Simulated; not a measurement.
WO2 sheet (P-6m2):

```
CELL_PARAMETERS angstrom
2.83412 0.00000 0.00000
-1.41706 2.45442 0.00000
0.00000 0.00000 17.47000
ATOMIC_POSITIONS crystal
W 0.00000 0.00000 0.50000
O 0.33333 0.66667 0.42926
O 0.33333 0.66667 0.57074
```

Question: How large are the leading components of χ(2) far below the gap, by density functional theory with PBE, without spin-orbit coupling?

Answer: By program:

```json
{"component": "xxy", "unnamed code, PBE, with local fields (nm·pm/V)": "55.2"}
{"component": "yyy", "unnamed code, PBE, with local fields (nm·pm/V)": "55.2"}
```

Sizes are given without sign. The space group P-6m2 has no centre of inversion. A semilocal gap that is too small makes χ(2) too large.

Cells made by substitution are models, which may or may not match a known phase.

Measured cost of the runs behind these results (PBE, WO2, 3 atoms, cutoff 420 eV), all on 4 threads of Intel Xeon Platinum 8488C (Sapphire Rapids), shared host:

| run | k-mesh | wall time |
| --- | --- | --- |
| cell relaxation | 12×12×1 | 21 s |
| SCF and bands | 11×11×1 | 6.8 s |
| dielectric response | 11×11×1 | 7 min |

[Logs are printed without paths, hosts, clocks, repeated set-up lines and the standing remarks that a program may print on its own settings, such as how far it seeks lower states.]
